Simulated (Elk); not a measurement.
# Which kernel shows the exciton? All-electron spectra of BeTe (F-43m)

Aim: the absorption spectrum of BeTe (F-43m) from independent particles, RPA, two TDDFT kernels and the Bethe-Salpeter equation.

Calculated with Elk 11.2.3 (patched build); PBE with a scissors shift, linear response and BSE, all-electron APW+lo.

The database entry behind the starting cell differs from later determinations by our own check (an axis about 1.5 % short against later determinations), so it need not match the best structure at ambient conditions.

**1. The starting structure**

The structure is cubic, space group F-43m (No. 216). Conventional cell: a = 5.540 Å, b = 5.540 Å, c = 5.540 Å, α = 90.00°, β = 90.00°, γ = 90.00°. Nearest to Be lie 4 Te at 2.40 Å. Te has 4 Be at 2.40 Å nearest. Farther neighbours and most contacts between anions are not listed.

The cell and positions come from the Crystallography Open Database and are kept as given unless a step says otherwise. Spin-orbit coupling is left out unless a step names it.

**2. Ground state**

elk.in

```
tasks
  0

xctype
  20

rgkmax
  8.5

gmaxvr
  18.0

lmaxapw
  10

lmaxo
  8

nxlo
  2

lorbcnd
  .true.

autolinengy
  .true.

tshift
  .false.

ngridk
  6 6 6

swidth
  0.0005

maxscl
  80

sppath
  './'

avec
  0.0000000000 5.2345413652 5.2345413652
  5.2345413652 0.0000000000 5.2345413652
  5.2345413652 5.2345413652 -0.0000000000

atoms
  2
  'Be.in'
  1
  0.0000000000 0.0000000000 0.0000000000
  'Te.in'
  1
  0.2500000000 0.2500000000 0.2500000000
```

Run with:

```sh
$ OMP_NUM_THREADS=4 elk > log
```

Numbers of over 12 decimals in the logs are rounded to 6 here.

The program printed:

```text
┌─────────────────────────┐
│ Elk code version 11.2.3 │
└─────────────────────────┘

All units are atomic (Hartree, Bohr, etc.)

┌─────────────────────────────────────────────────┐
│ Ground-state run starting from atomic densities │
└─────────────────────────────────────────────────┘

Lattice vectors :
   0.000000000       5.234541365       5.234541365
   5.234541365       0.000000000       5.234541365
   5.234541365       5.234541365      -0.000000000

Reciprocal lattice vectors :
 -0.6001657900      0.6001657900      0.6001657900
  0.6001657900     -0.6001657900      0.6001657900
  0.6001657900      0.6001657900     -0.6001657900

Unit cell volume      :    286.8572984
Brillouin zone volume :   0.8647164106

Muffin-tin inner radius fraction :   0.1000000000E-01

Nuclei treated as point charges

Species : 1 (Be)
 parameters loaded from : Be.in
 name : beryllium
 nuclear charge    :   -4.000000000
 electronic charge :    4.000000000
 atomic mass :    16428.20280
 muffin-tin radius :    1.800000000
 number of radial points in muffin-tin :    593
 inner part over the whole radius :   0.9826427374E-02
 number on inner part of muffin-tin    :    403
 approximate nuclear radius :   0.4290726161E-04
 number of mesh points to nuclear radius :    156
 atomic positions (lattice), magnetic fields (Cartesian) :
  1 :   0.00000000  0.00000000  0.00000000    0.00000000  0.00000000  0.00000000

Species : 2 (Te)
 parameters loaded from : Te.in
 name : tellurium
 nuclear charge    :   -52.00000000
 electronic charge :    52.00000000
 atomic mass :    232600.5708
 muffin-tin radius :    2.600000000
 number of radial points in muffin-tin :   1193
 inner part over the whole radius :   0.9992174838E-02
 number on inner part of muffin-tin    :    851
 approximate nuclear radius :   0.8944870508E-04
 number of mesh points to nuclear radius :    430
 atomic positions (lattice), magnetic fields (Cartesian) :
  1 :   0.25000000  0.25000000  0.25000000    0.00000000  0.00000000  0.00000000

Total number of atoms per unit cell :    2
Total muffin-tin volume :    98.05120111
 ratio of muffin-tin to unit cell volume :   0.3418117707

Spin treatment :
 spin-unpolarised

Number of Bravais lattice symmetries :   48
Number of crystal symmetries         :   24
Crystal has no inversion symmetry
Complex Hermitian eigensolver will be used

k-point grid :      6     6     6
k-point offset :    0.000000000       0.000000000       0.000000000
k-point set is reduced with full crystal symmetry group
Total number of k-points :       22

Muffin-tin radius times maximum |G+k| :    8.500000000
 using average radius
Maximum |G+k| for APW functions       :    3.863636364
Maximum (1/2)|G+k|²                   :    7.463842975
Maximum |G| for potential and density :    18.00000000
Constant for pseudocharge density :   12
 order of it for each species :   19  19
[...]
core electron kinetic       :      7033.7789342708
 Coulomb                     :     -13834.809602535
 Coulomb potential           :     -11105.886522521
 nuclear-nuclear             :     -611.53543890948
 electron-nuclear            :     -15349.858323336
 Hartree                     :      2126.5841597111
 Madelung                    :     -8281.8663412741
 xc potential                :     -236.95252206412
 exchange                    :     -176.12198265949
 correlation                 :     -2.944680
 electron entropic           :    -0.10215519564406E-11
 total energy                :     -6812.1237581646

Difference between fixed linearisation and Fermi energies (dlefe) :  -0.1759654209

Density of states at Fermi energy :   0.1999151549E-06
 (states/Hartree/unit cell)

Estimated indirect band gap :   0.6701784557E-01
 from k-point 1 to k-point 16
Estimated direct band gap   :   0.1213113692
 at k-point 1

Charges :
 core                        :    38.00000000
 valence                     :    18.00000000
 interstitial                :    3.076517984
 muffin-tins (core leakage)
  species : 1 (Be)
   atom 1                    :    2.897467781     (  0.1133181553E-02)
  species : 2 (Te)
   atom 1                    :    50.02601424     (  0.4151366091E-03)
 total in muffin-tins        :    52.92348202
 total calculated charge     :    55.99849284
 total charge                :    56.00000000
 error                       :   0.1507160503E-02

[... loops left out ...]

┌──────────────────┐
│ Loop number : 15 │
└──────────────────┘

Energies :
 Fermi                       :     0.212216
 sum of occupied eigenvalues :     -4134.8124683193
 electron kinetic            :      7202.6650947515
 core electron kinetic       :      7033.4245406934
 Coulomb                     :     -13835.263912939
 Coulomb potential           :     -11103.750928231
 nuclear-nuclear             :     -611.53543890948
 electron-nuclear            :     -15352.514933443
 Hartree                     :      2128.7864594136
 Madelung                    :     -8283.3884488233
 xc potential                :     -233.72663483987
 exchange                    :     -176.15969168530
 correlation                 :     -2.946242
 electron entropic           :    -0.10217041158227E-11
 total energy                :     -6811.7047521715

Difference between fixed linearisation and Fermi energies (dlefe) :  -0.1696300344

Density of states at Fermi energy :   0.1999151310E-06
 (states/Hartree/unit cell)

Estimated indirect band gap :   0.6839201985E-01
 from k-point 1 to k-point 16
Estimated direct band gap   :   0.1316626057
 at k-point 1

Charges :
 core                        :    38.00000000
 valence                     :    18.00000000
 interstitial                :    3.041576579
 muffin-tins (core leakage)
  species : 1 (Be)
   atom 1                    :    2.777969071     (  0.1137397356E-02)
  species : 2 (Te)
   atom 1                    :    50.18045435     (  0.4074676296E-03)
 total in muffin-tins        :    52.95842342
 total calculated charge     :    55.99847755
 total charge                :    56.00000000
 error                       :   0.1522449000E-02

┌──────────────────────────────┐
│ Self-consistent loop stopped │
└──────────────────────────────┘

Warning : core states of species 1 leak from the muffin-tin :   0.1137397356E-02

Warning : core states of species 2 leak from the muffin-tin :   0.4074676296E-03

Wrote STATE.OUT
```

The job ended after 17 s (4 threads of Arm Neoverse V2, shared host; peak memory 0.16 GiB).

Gap 1.86 eV, least direct gap 3.58 eV on this mesh.

**3. TB09 potential**

The TB09 potential is fitted to give wider gaps than a GGA at the cost of a density functional; the difference of the two least direct gaps sets the scissors shift.

elk.in: that of step 2 with these lines changed.

```diff
@@ -4,3 +4,3 @@
 xctype
-  20
+  100 208 12
 
@@ -18,9 +18,3 @@
 
-nxlo
-  2
-
 lorbcnd
-  .true.
-
-autolinengy
   .true.
@@ -37,3 +31,12 @@
 maxscl
-  80
+  35
+
+mixtype
+  3
+
+epspot
+  1.e-5
+
+epsengy
+  1.0
```

Run with:

```sh
$ OMP_NUM_THREADS=4 elk > log
```

The program printed:

```text
┌─────────────────────────┐
│ Elk code version 11.2.3 │
└─────────────────────────┘

All units are atomic (Hartree, Bohr, etc.)

┌─────────────────────────────────────────────────┐
│ Ground-state run starting from atomic densities │
└─────────────────────────────────────────────────┘

Lattice vectors :
   0.000000000       5.234541365       5.234541365
   5.234541365       0.000000000       5.234541365
   5.234541365       5.234541365      -0.000000000

Reciprocal lattice vectors :
 -0.6001657900      0.6001657900      0.6001657900
[...]
species : 2 (Te)
   atom 1                    :    50.26963236     (  0.3934914932E-03)
 total in muffin-tins        :    52.98656470
 total calculated charge     :    55.99876875
 total charge                :    56.00000000
 error                       :   0.1231246837E-02

Tran-Blaha '09 constant c :    1.180791702

┌──────────────────────────────┐
│ Self-consistent loop stopped │
└──────────────────────────────┘

Warning : core states of species 1 leak from the muffin-tin :   0.8786767243E-03

Warning : core states of species 2 leak from the muffin-tin :   0.3934914932E-03

Wrote STATE.OUT
[key lines of the parts left out:]
total energy                :     -6632.4401502483
```

Wall time 53 s (4 threads); peak memory 0.18 GiB.

Gap 2.54 eV, least direct gap 4.16 eV on this mesh. The potential's own target was not met, but the gap had settled. The shift taken is 0.577 eV.

**4. Shifted mesh for spectra**

Spectra converge faster on a mesh shifted off the symmetry points, so the states are solved again there.

elk.in: that of step 3 with these lines changed.

```diff
@@ -4,3 +4,3 @@
 xctype
-  100 208 12
+  20
 
@@ -18,3 +18,9 @@
 
+nxlo
+  2
+
 lorbcnd
+  .true.
+
+autolinengy
   .true.
@@ -25,3 +31,3 @@
 ngridk
-  6 6 6
+  4 4 4
 
@@ -31,12 +37,9 @@
 maxscl
-  35
+  80
 
-mixtype
-  3
+vkloff
+  0.05 0.15 0.25
 
-epspot
-  1.e-5
-
-epsengy
-  1.0
+nempty
+  10
```

Run with:

```sh
$ OMP_NUM_THREADS=4 elk > log
```

The program printed:

```text
┌─────────────────────────┐
│ Elk code version 11.2.3 │
└─────────────────────────┘

All units are atomic (Hartree, Bohr, etc.)

┌─────────────────────────────────────────────────┐
│ Ground-state run starting from atomic densities │
└─────────────────────────────────────────────────┘

Lattice vectors :
   0.000000000       5.234541365       5.234541365
   5.234541365       0.000000000       5.234541365
   5.234541365       5.234541365      -0.000000000

Reciprocal lattice vectors :
 -0.6001657900      0.6001657900      0.6001657900
[...]
species : 1 (Be)
   atom 1                    :    2.777762710     (  0.1137111990E-02)
  species : 2 (Te)
   atom 1                    :    50.18567487     (  0.4076828964E-03)
 total in muffin-tins        :    52.96343758
 total calculated charge     :    55.99846695
 total charge                :    56.00000000
 error                       :   0.1533052977E-02

┌──────────────────────────────┐
│ Self-consistent loop stopped │
└──────────────────────────────┘

Warning : core states of species 1 leak from the muffin-tin :   0.1137111990E-02

Warning : core states of species 2 leak from the muffin-tin :   0.4076828964E-03

Wrote STATE.OUT
[key lines of the parts left out:]
total energy                :     -6811.7032339838
```

It took 37 s on 4 threads; peak memory 0.18 GiB.

Gap 1.97 eV, least direct gap 3.60 eV on this mesh.

**5. Independent particles**

The simplest spectrum: a sum over transitions, no local fields.

elk.in: that of step 4 with these lines changed.

```diff
@@ -1,3 +1,4 @@
 tasks
-  0
+  120
+  121
 
@@ -33,8 +34,2 @@
 
-swidth
-  0.0005
-
-maxscl
-  80
-
 vkloff
@@ -44,2 +39,20 @@
   10
+
+swidth
+  0.00551
+
+scissor
+  0.02120
+
+gmaxrf
+  2.5
+
+wplot
+  263 100 0
+  0.0 0.4836
+
+optcomp
+  1 1
+  2 2
+  3 3
```

Run with:

```sh
$ OMP_NUM_THREADS=4 elk > log
```

The program printed:

```text
┌─────────────────────────────────┐
│ Elk code version 11.2.3 started │
└─────────────────────────────────┘

Info(readinput): the functional depends on the density's gradient
 muffin-tin radial points multiplied by    2.00000
 (not where nrmtscf is given)

┌────────────────────┐
│ Current task : 120 │
└────────────────────┘

Info(genpmat): 1 of 64 k-points
Info(genpmat): 2 of 64 k-points
[... further progress lines ...]

Info(writepmat):
 momentum matrix elements written to file PMAT.OUT

┌────────────────────┐
│ Current task : 121 │
└────────────────────┘
Info(dielectric): 1 of 64 k-points
Info(dielectric): 2 of 64 k-points
[... further progress lines ...]

Info(dielectric):
 dielectric tensor written to EPSILON_ij.OUT
 optical conductivity written to SIGMA_ij.OUT
 for components
  i = 1, j = 1
  i = 2, j = 2
  i = 3, j = 3

┌──────────────────┐
│ Elk code stopped │
└──────────────────┘
```

Wall time 1.5 s (4 threads); peak memory 0.12 GiB.

ε(0) = 8.47, tallest peak 40.3 at 5.70 eV.

**6. RPA with local fields**

Local fields come in through the Hartree kernel.

elk.in: that of step 5 with these lines changed.

```diff
@@ -1,4 +1,3 @@
 tasks
-  120
-  121
+  320
 
@@ -47,3 +46,3 @@
 gmaxrf
-  2.5
+  1.5
 
@@ -57,2 +56,5 @@
   3 3
+
+fxctype
+  1
```

Run with:

```sh
$ OMP_NUM_THREADS=4 elk > log
```

The program printed:

```text
┌─────────────────────────────────┐
│ Elk code version 11.2.3 started │
└─────────────────────────────────┘

Info(readinput): the functional depends on the density's gradient
 muffin-tin radial points multiplied by    2.00000
 (not where nrmtscf is given)

┌────────────────────┐
│ Current task : 320 │
└────────────────────┘
Info(tddftlr): 1 of 64 k-points
Info(tddftlr): 2 of 64 k-points
[... further progress lines ...]

Info(tddftlr):
 Dielectric tensor written to EPSILON_TDDFT_ij.OUT
 Inverse written to EPSINV_TDDFT_ij.OUT
 Macroscopic part written to EPSM_TDDFT_ij.OUT
 for components
  i = 1, j = 1
  i = 2, j = 2
  i = 3, j = 3

 Faraday angle parameters Δδ and Δβ written to FARADAY.OUT
 MOKE Kerr angle written to KERR_TDDFT.OUT
 Magnetic linear dichroism (MLD) spectrum written to MLD.OUT

 Note that the q-vector is zero and therefore the head of the
 tensor is a 3 × 3 matrix and the wings are 3 × ngrf matrices

┌──────────────────┐
│ Elk code stopped │
└──────────────────┘
```

Run time: 3.1 s. Hardware: 4 threads; peak memory 0.13 GiB; 11 s of CPU time.

ε(0) = 7.71, tallest peak 32.5 at 5.75 eV.

**7. Bootstrap kernel**

The bootstrap kernel is long-ranged and tied to the screening, and can bind an exciton.

elk.in: that of step 6 with these lines changed.

```diff
@@ -58,3 +58,3 @@
 fxctype
-  1
+  210
```

Run with:

```sh
$ OMP_NUM_THREADS=4 elk > log
```

The program printed:

```text
┌─────────────────────────────────┐
│ Elk code version 11.2.3 started │
└─────────────────────────────────┘

Info(readinput): the functional depends on the density's gradient
 muffin-tin radial points multiplied by    2.00000
 (not where nrmtscf is given)

┌────────────────────┐
│ Current task : 320 │
└────────────────────┘
Info(tddftlr): 1 of 64 k-points
Info(tddftlr): 2 of 64 k-points
[... further progress lines ...]
Info(tddftlr): done 10 bootstrap iterations
 head of matrix v⁻¹⸍² f_xc v⁻¹⸍² :   0.1047535167
  multiplied by -4π gives α :   -1.316371514

Info(tddftlr):
 Dielectric tensor written to EPSILON_TDDFT_ij.OUT
 Inverse written to EPSINV_TDDFT_ij.OUT
 Macroscopic part written to EPSM_TDDFT_ij.OUT
 for components
  i = 1, j = 1
  i = 2, j = 2
  i = 3, j = 3

 Faraday angle parameters Δδ and Δβ written to FARADAY.OUT
 MOKE Kerr angle written to KERR_TDDFT.OUT
 Magnetic linear dichroism (MLD) spectrum written to MLD.OUT

 Note that the q-vector is zero and therefore the head of the
 tensor is a 3 × 3 matrix and the wings are 3 × ngrf matrices

┌──────────────────┐
│ Elk code stopped │
└──────────────────┘
```

Wall time 3.1 s (4 threads); peak memory 0.13 GiB.

ε(0) = 8.43, tallest peak 30.8 at 5.65 eV.

**8. Adiabatic LDA kernel**

A local kernel lacks the 1/q² term that binds excitons in a solid.

elk.in: that of step 7 with these lines changed.

```diff
@@ -58,3 +58,3 @@
 fxctype
-  210
+  3
```

Run with:

```sh
$ OMP_NUM_THREADS=4 elk > log
```

The program printed:

```text
┌─────────────────────────────────┐
│ Elk code version 11.2.3 started │
└─────────────────────────────────┘

Info(readinput): the functional depends on the density's gradient
 muffin-tin radial points multiplied by    2.00000
 (not where nrmtscf is given)

┌────────────────────┐
│ Current task : 320 │
└────────────────────┘
Info(tddftlr): 1 of 64 k-points
Info(tddftlr): 2 of 64 k-points
[... further progress lines ...]

Info(tddftlr):
 Dielectric tensor written to EPSILON_TDDFT_ij.OUT
 Inverse written to EPSINV_TDDFT_ij.OUT
 Macroscopic part written to EPSM_TDDFT_ij.OUT
 for components
  i = 1, j = 1
  i = 2, j = 2
  i = 3, j = 3

 Faraday angle parameters Δδ and Δβ written to FARADAY.OUT
 MOKE Kerr angle written to KERR_TDDFT.OUT
 Magnetic linear dichroism (MLD) spectrum written to MLD.OUT

 Note that the q-vector is zero and therefore the head of the
 tensor is a 3 × 3 matrix and the wings are 3 × ngrf matrices

┌──────────────────┐
│ Elk code stopped │
└──────────────────┘
```

Wall time 4.4 s (4 threads); peak memory 0.13 GiB; 12 s of CPU time.

ε(0) = 7.87, tallest peak 34.1 at 5.75 eV.

**9. Inverse dielectric matrix**

The static inverse dielectric matrix screens the electron-hole attraction in the next steps.

elk.in: that of step 8 with these lines changed.

```diff
@@ -1,3 +1,3 @@
 tasks
-  320
+  180
 
@@ -46,3 +46,3 @@
 gmaxrf
-  1.5
+  2.5
 
@@ -56,5 +56,2 @@
   3 3
-
-fxctype
-  3
```

Run with:

```sh
$ OMP_NUM_THREADS=4 elk > log
```

The program printed:

```text
┌─────────────────────────────────┐
│ Elk code version 11.2.3 started │
└─────────────────────────────────┘

Info(readinput): the functional depends on the density's gradient
 muffin-tin radial points multiplied by    2.00000
 (not where nrmtscf is given)

┌────────────────────┐
│ Current task : 180 │
└────────────────────┘

Info(epsinv): 1 of 10 q-points
Info(epsinv): 2 of 10 q-points
[... further progress lines ...]

Info(writeepsinv):
 inverse RPA dielectric function, ϵ⁻¹(G,G',q,w), written to EPSINV.OUT

┌──────────────────┐
│ Elk code stopped │
└──────────────────┘
```

Run time: 44 s. Hardware: 4 threads; peak memory 0.14 GiB.

**10. BSE**

Light makes an electron and a hole together. The Bethe-Salpeter equation adds their screened attraction and their exchange, in a window of bands around the gap.

elk.in: that of step 9 with these lines changed.

```diff
@@ -1,3 +1,5 @@
 tasks
-  180
+  185
+  186
+  187
 
@@ -57,2 +59,8 @@
 
+nvbse
+  3
+
+ncbse
+  3
+
 sppath
```

Run with:

```sh
$ OMP_NUM_THREADS=4 elk > log
```

The program printed:

```text
┌─────────────────────────────────┐
│ Elk code version 11.2.3 started │
└─────────────────────────────────┘

Info(readinput): the functional depends on the density's gradient
 muffin-tin radial points multiplied by    2.00000
 (not where nrmtscf is given)

┌────────────────────┐
│ Current task : 185 │
└────────────────────┘

Info(writehmlbse): setting up BSE Hamiltonian matrix
Info(hmlxbse): 1 of 64 k-points
Info(hmlxbse): 2 of 64 k-points
[... further progress lines ...]

Info(writehmlbse): BSE Hamiltonian matrix written to HMLBSE.OUT

┌────────────────────┐
│ Current task : 186 │
└────────────────────┘
Info(writeevbse): diagonalising the BSE Hamiltonian matrix

Info(writeevbse):
 BSE eigenvectors and eigenvalues written to EVBSE.OUT
 BSE eigenvalues written to EIGVAL_BSE.OUT

┌────────────────────┐
│ Current task : 187 │
└────────────────────┘

Info(dielectric_bse):
 dielectric tensor written to EPSILON_BSE_ij.OUT
 for components
  i = 1, j = 1
  i = 2, j = 2
  i = 3, j = 3

┌──────────────────┐
│ Elk code stopped │
└──────────────────┘
```

Elapsed: 29 s, on 4 threads; peak memory 0.15 GiB.

ε(0) = 9.00, tallest peak 34.3 at 4.45 eV; lowest state 3.835 eV.

Broadening 0.15 eV; scissors 0.58 eV from TB09; shifted mesh; transition window only; mean of xx, yy and zz. Limits: finite bands, cutoff and mesh; coarse k mesh; exciton not shown settled in the k mesh. ε₂, BSE against photon energy; read off at these points:

```tsv
photon energy (eV)	ε₂, BSE
0.00	0
0.50	0.0541
1.00	0.116
1.50	0.199
2.00	0.325
2.50	0.550
3.00	1.06
3.50	2.95
4.00	17.7
4.50	33.7
5.00	20.4
5.25	24.3
5.50	17.5
6.00	7.44
6.50	4.60
7.00	1.76
7.50	1.91
8.00	2.44
8.50	2.51
9.00	1.95
9.50	1.75
10.00	1.04
10.50	0.619
11.00	0.427
11.50	0.293
12.00	0.152
12.50	0.101
13.00	0.0983
```

[end of part 1 of 2]

[Paths, hosts, dates, memory and timing lines, banners, echoed tables and standing remarks are left out of the program output.]

[Logs are printed without paths, hosts, clocks, repeated set-up lines and the standing remarks that a program may print on its own settings, such as how far it seeks lower states.]

[Runs of the session that timed out or met a known fault of the program may be left out.]

[Hosts, paths, dates, database ids (printed as entryN), source tags and the programs' standing remarks are cut or masked in the printed files.]
